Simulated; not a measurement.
**CdGa2Se4 (I-4): the LDA gap against the k mesh of the density**

Aim: see how gap, energy and time of CdGa2Se4 (I-4) follow the k mesh of the density.

Method: DFT, LDA, plane waves, PAW; PAW set soft_1.

**1. The structure**

The structure is tetragonal, space group I-4 (No. 82). Conventional cell: a = 5.743 Å, b = 5.743 Å, c = 10.730 Å, α = 90.00°, β = 90.00°, γ = 90.00°. Nearest to Cd lie 4 Se at 2.62 Å. Nearest to Ga lie 4 Se at 2.41 Å. Ga has 4 Se at 2.41 Å nearest. Nearest to Se lie 2 Ga at 2.41 Å and 1 Cd at 2.62 Å. Farther neighbours and most contacts between anions are not listed.

Geometry: measured cell, ions relaxed with LDA. The runs that relaxed it are not among those shown.

**2. k mesh of the density: 2×2×2**

input.yaml reads:

```yaml
crystal:
  lattice:
    - [-2.8715, 2.8715, 5.365]
    - [2.8715, -2.8715, 5.365]
    - [2.8715, 2.8715, -5.365]
  atoms:
    - { symbol: Cd, position: [0.0, 0.0, 0.0] }
    - { symbol: Ga, position: [0.75, 0.25, 0.5] }
    - { symbol: Ga, position: [0.5, 0.5, 0.0] }
    - { symbol: Se, position: [0.3968223947, 0.4127217185, 0.5321185267] }
    - { symbol: Se, position: [0.5872782815, 0.1193968083, -0.0158993237] }
    - { symbol: Se, position: [0.8806031917, 0.864703868, 0.4678814733] }
    - { symbol: Se, position: [0.135296132, 0.6031776053, 1.0158993237] }
kpoints:
  mp_grid: { grid: [2, 2, 2] }
  band_path:
    path:
      - [0.0, 0.0, 0.0]
      - [0.0, 0.0, 0.5]
      - [0.25, 0.25, 0.25]
      - [0.0, 0.5, 0.0]
      - [0.5, 0.5, -0.5]
      - [0.32161734, 0.67838266, -0.32161734]
      - [-0.32161734, 0.32161734, 0.32161734]
      - [-0.14323468, 0.14323468, 0.5]
    npoints: 1
hamiltonian:
  xc: lda
  pseudopotentials: { kind: paw, paw: { folder: soft_1 }, xc_functional: pbe }
scf:
  occupations: { method: fixed }
  n_extra_bands: 6
output:
  eigenvalues: true
  forces: true
  stress: true
```

Launch:

```bash
$ dft run input.yaml --threads 2 --pin off --max-ram 92160MiB --backend cuda --events-out ev --progress --plain --runs-dir out --devices 1 --max-vram 13GiB
```

Numbers of over 12 decimals in the logs are rounded to 6 here.

The log of the run:

```text
scf.n_extra_bands = 6 over 55 filled bands (N_el = 110.0): the run solves 61 bands
GPUs: using 1 of 1 available (devices: 1).
Engine: dft, x86_64-unknown-linux-gnu
Pseudopotentials: kind: paw
Pseudopotential: Cd, paw, valence charge 20, recommended cutoff 420 eV (normal), soft_1/Cd.paw
Pseudopotential: Ga, paw, valence charge 13, recommended cutoff 420 eV (normal), soft_1/Ga.paw
Pseudopotential: Se, paw, valence charge 16, recommended cutoff 420 eV (normal), soft_1/Se.paw
Functional definition: SPW92
  exchange = slater_x
  correlation = pw_c
device memory: the entry about to start is reckoned to put 3.7 GiB on a device that reports 34.4 GiB free (of which the cap on the GPU budget leaves the run 13.0 GiB)
GPU FFT provider: cuFFT
GPU libraries: cuBLAS 13.8.2, cuFFT 12.4.0, cuSOLVER 12.3.4
Crystal: 7 atoms, lattice volume = 176.949 Å³
Basis set: ecut = 420 eV, 3457 PW (Γ)
Bands: 61, of which v1, the nominal top of the filled ones, is band 55 counted from 1 (54 counted from 0)
Symmetry: 4 space group operations
Space group: I-4 (ITA 82), of the structure as read, at distance tolerance 5.6e-5 Å
k-points: 4 of 8
Non-local potential: Cd, projectors of the file, l = 0: 3, l = 1: 2, l = 2: 2, l = 3: 1
Non-local potential: Ga, projectors of the file, l = 0: 2, l = 1: 2, l = 2: 3, l = 3: 1
Non-local potential: Se, projectors of the file, l = 0: 2, l = 1: 2, l = 2: 3, l = 3: 1
PAW form: soft (Blöchl's): semilocal exchange-correlation on the pseudo side does not see the compensation charge
PAW frozen core: Cd, regenerated for the run's functional, and the local potential with it (the file was generated under x = pbe(κ = 0.804, μ = 0.219515), c = pbe(β = 0.066725))
PAW frozen core: Ga, regenerated for the run's functional, and the local potential with it (the file was generated under x = pbe(κ = 0.804, μ = 0.219515), c = pbe(β = 0.066725))
PAW frozen core: Se, regenerated for the run's functional, and the local potential with it (the file was generated under x = pbe(κ = 0.804, μ = 0.219515), c = pbe(β = 0.066725))
PAW one-centre angular grid: Cd, 590 points (default); XC on 64 Gauss nodes
PAW one-centre angular grid: Ga, 590 points (default); XC on 64 Gauss nodes
PAW one-centre angular grid: Se, 590 points (default); XC on 64 Gauss nodes
Initial density: superposition of atomic densities (chi_scale 0.1, normalization cell, long waves kept (reshape's long-wave potential 0.03 eV rms))
Initial wavefunctions: pseudopotential atomic-orbital guess
GPU buffer pool allocated for 91125 grid points (all kernels)
GPU transforms: local potential and band sums: pruned to the plane-wave sphere, on 45×45×45
Functional: x = slater, c = lda
SCF iter   1: F=—  HF=-37070.720358 eV  |F-HF|=—  |Δ(HF+E_count)|=         —  Δρ=5.39e-2  dr2=5.18e0  ethr=3.10e-3  ⟨swp⟩=5.0  Hψ=751  notcnv=0  defer=14
preconditioner: auto → Resta (q_TF=auto, 2.520 Å⁻¹)  ε∞=3.7  [insulator: Δε(μ)=1.062 eV  Ē_g=13.317 eV  n_scr=60 (ndim 8)  ℏωp=22.0 eV  f_vac=0.048  ε∞_Penn≈3.7]
SCF iter   2: F=—  HF=-37069.121249 eV  |F-HF|=—  |Δ(HF+E_count)|=    1.60e0  Δρ=2.17e-2  dr2=6.80e-1  ethr=3.10e-3  ⟨swp⟩=2.8  Hψ=531  notcnv=0  defer=14
SCF iter   3: F=—  HF=-37068.830822 eV  |F-HF|=—  |Δ(HF+E_count)|=   2.90e-1  Δρ=8.53e-3  dr2=1.06e-1  ethr=6.18e-4  ⟨swp⟩=2.5  Hψ=373  notcnv=0  defer=14
SCF iter   4: F=—  HF=-37068.796223 eV  |F-HF|=—  |Δ(HF+E_count)|=   3.46e-2  Δρ=2.25e-3  dr2=9.00e-3  ethr=9.67e-5  ⟨swp⟩=2.5  Hψ=416  notcnv=0  defer=16
SCF iter   5: F=—  HF=-37068.794676 eV  |F-HF|=—  |Δ(HF+E_count)|=   1.55e-3  Δρ=9.03e-4  dr2=1.89e-3  ethr=8.18e-6  ⟨swp⟩=2.2  Hψ=384  notcnv=0  defer=16
SCF iter   6: F=—  HF=-37068.794992 eV  |F-HF|=—  |Δ(HF+E_count)|=   3.16e-4  Δρ=2.57e-4  dr2=1.69e-4  ethr=1.72e-6  ⟨swp⟩=2.0  Hψ=392  notcnv=0  defer=16
SCF iter   7: F=—  HF=-37068.794659 eV  |F-HF|=—  |Δ(HF+E_count)|=   3.33e-4  Δρ=6.36e-5  dr2=8.67e-6  ethr=1.53e-7  ⟨swp⟩=2.8  Hψ=463  notcnv=0  defer=9
SCF iter   8: F=—  HF=-37068.795390 eV  |F-HF|=—  |Δ(HF+E_count)|=   7.31e-4  Δρ=2.44e-5  dr2=9.62e-7  ethr=7.88e-9  ⟨swp⟩=2.0  Hψ=440  notcnv=0  defer=8
SCF iter   9: F=-37068.795389 eV  HF=-37068.795389 eV  |F-HF|=1.30e-9  |Δ(HF+E_count)|=   8.48e-7  Δρ=6.44e-6  dr2=7.77e-8  ethr=9.09e-11  ⟨swp⟩=10.0  Hψ=1488  notcnv=0
SCF 1 converged in 9 iterations: F = -37068.795389 eV  dr2 = 7.77e-8
[...]
device memory: the entry about to start is reckoned to put 2.6 GiB on a device that reports 34.3 GiB free (of which the cap on the GPU budget leaves the run 13.0 GiB)
NSCF: frozen V_eff on 8 k-points
SCF converged after 9 iterations
Free energy (F): -37068.795389 eV
Harris-Foulkes:  -37068.795389 eV  (|F-HF|=1.30e-9)
Internal energy: -37068.795389 eV  (E = F + TS)
E sigma→0 (E₀):  -37068.795389 eV
Fermi energy:    6.459913 eV
--- Per-component energies (eV) ---
  E_band       = -2270.066950
  E_kinetic    = 1110.172082
  E_local      = -18088.599021  (includes V_loc(G=0)·N_el)
  E_nonlocal   = -1455.411637
  E_hartree    = 9497.320030
  E_xc         = -620.037183
  E_vxc        = -670.248794  (∫ρ·V_xc dr)
  E_paw        = -15980.066390  (= ΣΔE_a)
  E_vpaw       = -2160.599469  (= ΣTr[D̂ρ^β])
  E_aug_tail   = -0.001663  (compensation charges beyond the density's cutoff)
  E_ewald      = -11545.264579
  E_core_change = 13.092972  (= ΣΔE_core)
  E_smearing   = -0.000000  (= −TS)
  E_closure    = -0.000000  (closes the sum)
  Σ components = -37068.795389   (vs F -37068.795389, Δ=0.00e0)
--- Forces (eV/Å), atoms counted from 1 ---
  atom   1  Cd     0.00000000    -0.00000000     0.00000000
  atom   2  Ga     0.00000000    -0.00000000     0.00000000
  atom   3  Ga     0.00000000    -0.00000000     0.00000000
  atom   4  Se    -0.03251667     0.03964448     0.00267196
  atom   5  Se     0.03964448     0.03251667    -0.00267196
  atom   6  Se     0.03251667    -0.03964448     0.00267196
  atom   7  Se    -0.03964448    -0.03251667    -0.00267196
  max |Σ_I F_I| component: 2.08e-17 eV/Å
--- Stress (GPa, compression-positive) ---
       -1.386774       0.000000      -0.000000
       -0.000000      -1.386774       0.000000
       -0.000000       0.000000      -1.394006
  P = ⅓ Tr σ = -1.3892 GPa (-13.892 kbar)
--- Band table (eV) ---
  k-point 0: bands = [... 51 lower, 4.6655, 6.3242, 6.4599, 6.4599, 7.7344, 9.3272, 9.3865, 11.3282, ... 2 higher]
  k-point 1: bands = [... 51 lower, 5.5585, 5.7517, 6.0150, 6.0954, 8.4534, 8.8095, 10.1249, 11.0540, ... 2 higher]
  k-point 2: bands = [... 51 lower, 4.9961, 5.3952, 5.4974, 6.0856, 9.6788, 9.9589, 10.4829, 10.9493, ... 2 higher]
  k-point 3: bands = [... 51 lower, 5.1258, 5.1258, 5.6069, 5.6069, 8.9224, 9.0769, 9.3523, 9.3523, ... 2 higher]
```

Run time: 5.2 s. Hardware: 1 × NVIDIA H100 80GB HBM3 (shared by 6 runs) with 2 threads of AMD EPYC 7R13 (Zen 3), shared host; peak memory 0.95 GiB.

Reading the cycles: dr2 is the Hartree energy of the density residual (eV), the measure of convergence; HF is the Harris–Foulkes estimate of the energy, which meets the free energy F at convergence.

Numbers from this step:

- pressure: -1.389 GPa
- gap: 1.274 eV
- valence top at: Γ
- conduction bottom at: Γ
- least direct gap: 1.274 eV

The gap is direct, at Γ.

**3. k mesh of the density: 4×4×4**

Changes to input.yaml since step 2:

```diff
@@ -14,3 +14,3 @@
 kpoints:
-  mp_grid: { grid: [2, 2, 2] }
+  mp_grid: { grid: [4, 4, 4] }
   band_path:
```

The log of the run:

```text
[...]
GPUs: using 1 of 1 available (devices: 1).
[...]
GPU FFT provider: cuFFT
GPU libraries: cuBLAS 13.8.2, cuFFT 12.4.0, cuSOLVER 12.3.4
Crystal: 7 atoms, lattice volume = 176.949 Å³
Basis set: ecut = 420 eV, 3457 PW (Γ)
Bands: 61, of which v1, the nominal top of the filled ones, is band 55 counted from 1 (54 counted from 0)
[... 1 set-up line as in the run before ...]
[...]
k-point 0: bands = [... 51 lower, 4.6537, 6.3067, 6.4454, 6.4454, 7.7320, 9.3194, 9.3864, 11.3161, ... 2 higher]
  k-point 1: bands = [... 51 lower, 5.0844, 5.3872, 5.7909, 6.2771, 9.2225, 9.4475, 10.1825, 10.8960, ... 2 higher]
  k-point 2: bands = [... 51 lower, 5.5444, 5.7386, 5.9996, 6.0807, 8.4506, 8.8015, 10.1226, 11.0480, ... 2 higher]
  k-point 13: bands = [... 51 lower, 5.1140, 5.1140, 5.5936, 5.5936, 8.9140, 9.0677, 9.3496, 9.3496, ... 2 higher]
[key lines of the parts left out:]
SCF converged after 9 iterations
Free energy (F): -37068.978878 eV
Fermi energy:    6.445409 eV
P = ⅓ Tr σ = -1.5040 GPa (-15.040 kbar)
```

The job ended after 9.3 s (1 × NVIDIA H100 80GB HBM3 (shared by 6 runs) with 2 threads; peak memory 0.97 GiB).

Numbers from this step:

- pressure: -1.504 GPa
- gap: 1.287 eV
- valence top at: Γ
- conduction bottom at: Γ
- least direct gap: 1.287 eV

The gap is 1.287 eV, +0.012 eV from the run before at this level.

**4. k mesh of the density: 6×6×6 (the default)**

input.yaml, the sections that differ from step 3:

```yaml
kpoints:
  mp_grid: { grid: [6, 6, 6] }
  band_path:
    path:
      - [[0.0, 0.0, 0.0], [0.0, 0.0, 0.5], [0.25, 0.25, 0.25], [0.0, 0.5, 0.0], [0.0, 0.0, 0.0], [0.5, 0.5, -0.5], [0.32161734, 0.67838266, -0.32161734]]
      - [[-0.32161734, 0.32161734, 0.32161734], [0.0, 0.0, 0.0]]
      - [[0.0, 0.0, 0.5], [-0.14323468, 0.14323468, 0.5]]
      - [[0.5, 0.5, -0.14323468], [0.5, 0.5, -0.5]]
    npoints: 10
scf:
  occupations: { method: fermi_dirac, width: 0.02 }
  n_extra_bands: 6
output:
  eigenvalues: true
  forces: true
  stress: true
  write_density: true
  write_potential: true
  elf: true
  volumetric_format: npy
# crystal, hamiltonian: as in step 3
```

The log of the run:

```text
[...]
GPUs: using 1 of 1 available (devices: 1).
[...]
GPU FFT provider: cuFFT
GPU libraries: cuBLAS 13.8.2, cuFFT 12.4.0, cuSOLVER 12.3.4
Crystal: 7 atoms, lattice volume = 176.949 Å³
Basis set: ecut = 420 eV, 3457 PW (Γ)
Bands: 61, of which v1, the nominal top of the filled ones, is band 55 counted from 1 (54 counted from 0)
[... 1 set-up line as in the run before ...]
[...]
k-point 0: bands = [... 51 lower, 4.6532, 6.3060, 6.4449, 6.4449, 7.7319, 9.3191, 9.3864, 11.3156, ... 2 higher]
  k-point 1: bands = [... 51 lower, 4.9554, 5.3768, 6.0580, 6.3691, 8.7676, 9.3999, 10.2673, 10.6482, ... 2 higher]
  k-point 2: bands = [... 51 lower, 5.2007, 5.3629, 5.8658, 6.1768, 9.2234, 9.4224, 9.8396, 10.9911, ... 2 higher]
  k-point 35: bands = [... 51 lower, 5.1136, 5.1136, 5.5931, 5.5931, 8.9137, 9.0673, 9.3495, 9.3495, ... 2 higher]
[key lines of the parts left out:]
SCF converged after 9 iterations
Free energy (F): -37068.982175 eV
Fermi energy:    7.095928 eV
P = ⅓ Tr σ = -1.5031 GPa (-15.031 kbar)
```

Elapsed: 13 s, on 1 × NVIDIA H100 80GB HBM3 (shared by 6 runs) with 2 threads; peak memory 1.1 GiB.

Numbers from this step:

* pressure: -1.503 GPa
* gap: 1.287 eV
* valence top at: Γ
* conduction bottom at: Γ
* least direct gap: 1.287 eV

The gap is 1.287 eV, as in the run before at this level.

**5. k mesh of the density: 8×8×8**

input.yaml, the sections that differ from step 4:

```yaml
kpoints:
  mp_grid: { grid: [8, 8, 8] }
  band_path:
    path:
      - [0.0, 0.0, 0.0]
      - [0.0, 0.0, 0.5]
      - [0.25, 0.25, 0.25]
      - [0.0, 0.5, 0.0]
      - [0.5, 0.5, -0.5]
      - [0.32161734, 0.67838266, -0.32161734]
      - [-0.32161734, 0.32161734, 0.32161734]
      - [-0.14323468, 0.14323468, 0.5]
    npoints: 1
scf:
  occupations: { method: fixed }
  n_extra_bands: 6
output:
  eigenvalues: true
  forces: true
  stress: true
# crystal, hamiltonian: as in step 4
```

The log of the run:

```text
[...]
GPUs: using 1 of 1 available (devices: 1).
[...]
GPU FFT provider: cuFFT
GPU libraries: cuBLAS 13.8.2, cuFFT 12.4.0, cuSOLVER 12.3.4
Crystal: 7 atoms, lattice volume = 176.949 Å³
Basis set: ecut = 420 eV, 3457 PW (Γ)
Bands: 61, of which v1, the nominal top of the filled ones, is band 55 counted from 1 (54 counted from 0)
[... 1 set-up line as in the run before ...]
[...]
k-point 0: bands = [... 51 lower, 4.6532, 6.3060, 6.4448, 6.4448, 7.7319, 9.3191, 9.3864, 11.3156, ... 2 higher]
  k-point 1: bands = [... 51 lower, 4.8696, 5.6608, 6.1759, 6.4028, 8.4664, 9.3815, 9.9171, 10.8391, ... 2 higher]
  k-point 2: bands = [... 51 lower, 5.0838, 5.3867, 5.7904, 6.2765, 9.2223, 9.4473, 10.1822, 10.8958, ... 2 higher]
  k-point 77: bands = [... 51 lower, 5.1135, 5.1135, 5.5931, 5.5931, 8.9137, 9.0673, 9.3494, 9.3494, ... 2 higher]
[key lines of the parts left out:]
SCF converged after 9 iterations
Free energy (F): -37068.982360 eV
Fermi energy:    6.444815 eV
P = ⅓ Tr σ = -1.5027 GPa (-15.027 kbar)
```

It took 11 s on 1 × NVIDIA H100 80GB HBM3 (shared by 6 runs) with 2 threads; peak memory 0.99 GiB.

This step gave:

| Property | Result |
| --- | --- |
| pressure | -1.503 GPa |
| gap | 1.287 eV |
| valence top at | Γ |
| conduction bottom at | Γ |
| least direct gap | 1.287 eV |

The gap is 1.287 eV, as in the run before at this level.

**6. The series**

Differences are against the last row; a negative gap means that bands overlap, and a run with a band path holds that path's time. Times are wall times on 1 × NVIDIA H100 80GB HBM3 (shared by 6 runs) with 2 threads of AMD EPYC 7R13 (Zen 3), shared host, good to a factor of about two.

```
k mesh of the density  gap (eV)  direct gap (eV)  gap error (eV)  energy error (meV/atom)  irreducible k   time
                2×2×2     1.274            1.274          −0.013                    +26.7              4  5.2 s
                4×4×4     1.287            1.287          −0.001                     +0.5             14  9.3 s
                6×6×6     1.287            1.287          +0.000                     +0.0             36   13 s
                8×8×8     1.287            1.287          +0.000                     +0.0             78   11 s
```

**7. Results**

```yaml
2x2x2: 1.274 eV
4x4x4: 1.287 eV
6x6x6: 1.287 eV
8x8x8: 1.287 eV
```

In words: The gap holds to 0.02 eV from 2×2×2 on, the cheapest setting tried. At 2×2×2 the gap is off by −0.013 eV and the energy by +27 meV/atom. The gap is read over the mesh and added points near the edges, so meshes differ mainly through the density and, for a hybrid, the exchange operator.

[Paths, hosts, dates, memory and timing lines, banners, echoed tables and standing remarks are left out of the program output.]

[Logs are printed without paths, hosts, clocks, repeated set-up lines and the standing remarks that a program may print on its own settings, such as how far it seeks lower states.]

[Runs of the session that timed out or met a known fault of the program may be left out.]

[Cells called generated may have been cut or substituted from an entry of the Crystallography Open Database or the Materials Project.]

[Hosts, paths, dates, database ids (printed as entryN), source tags and the programs' standing remarks are cut or masked in the printed files.]
